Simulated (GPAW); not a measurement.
Records of electronic-structure calculations.

Dielectric function and optical constants of TiO2 (Anatase). Symmetry: I4_1/amd, No. 141, tetragonal system. Conventional cell: a = 3.784 Å, b = 3.784 Å, c = 9.515 Å, α = 90.00°, β = 90.00°, γ = 90.00°. Ti has 6 O at 1.93 to 1.98 Å nearest. Nearest to O lie 3 Ti at 1.93 to 1.98 Å. Farther neighbours and most contacts between anions are not listed. The calculation used DFT, PBE, plane-wave PAW (GPAW data sets), scalar-relativistic, RPA, optical limit (and 2 further levels or steps) in GPAW 26.7.0, with response mesh 11×11×11, line width 0.15 eV, local field cutoff 50 eV, cutoff 500 eV, RPA kernel in one of its runs. The electronic dielectric constant ε∞, mean over x, y and z (by symmetry where fewer were run) (RPA) is 5.92. The main peak of Im epsilon, first axis is 4.91 eV. It took 3 runs, 9.7 min in all on 1 thread of Arm Neoverse V2, shared host (the runs of this entry). At this level (PBE, RPA) TiO2 has a mean ε∞ = 5.92 and n = 2.49 at 1550 nm (E ∥ x), and Im ε peaks at 4.9 eV (E ∥ x). On the mesh the gap is 2.13 eV and the least direct gap 2.46 eV, so on this mesh the band edges lie at different points. In this version of GPAW the matrix elements of the optical limit are incomplete, which can lower ε − 1 by up to a tenth where first-row anions or d states rule, and shift it by more in d metals. Excitons and phonon-assisted transitions are missing; PBE gaps are as a rule too small, which pulls the onset down and ε∞ up. Distinct maxima of Im ε, read by a parabola through the highest points, lie at 4.21 eV (7.8), 4.91 eV (7.8), 6.89 eV (5.8) and 7.32 eV (6.0) for E ∥ x.

[Hosts, paths, dates, database ids (printed as entryN), source tags and the programs' standing remarks are cut or masked in the printed files.]
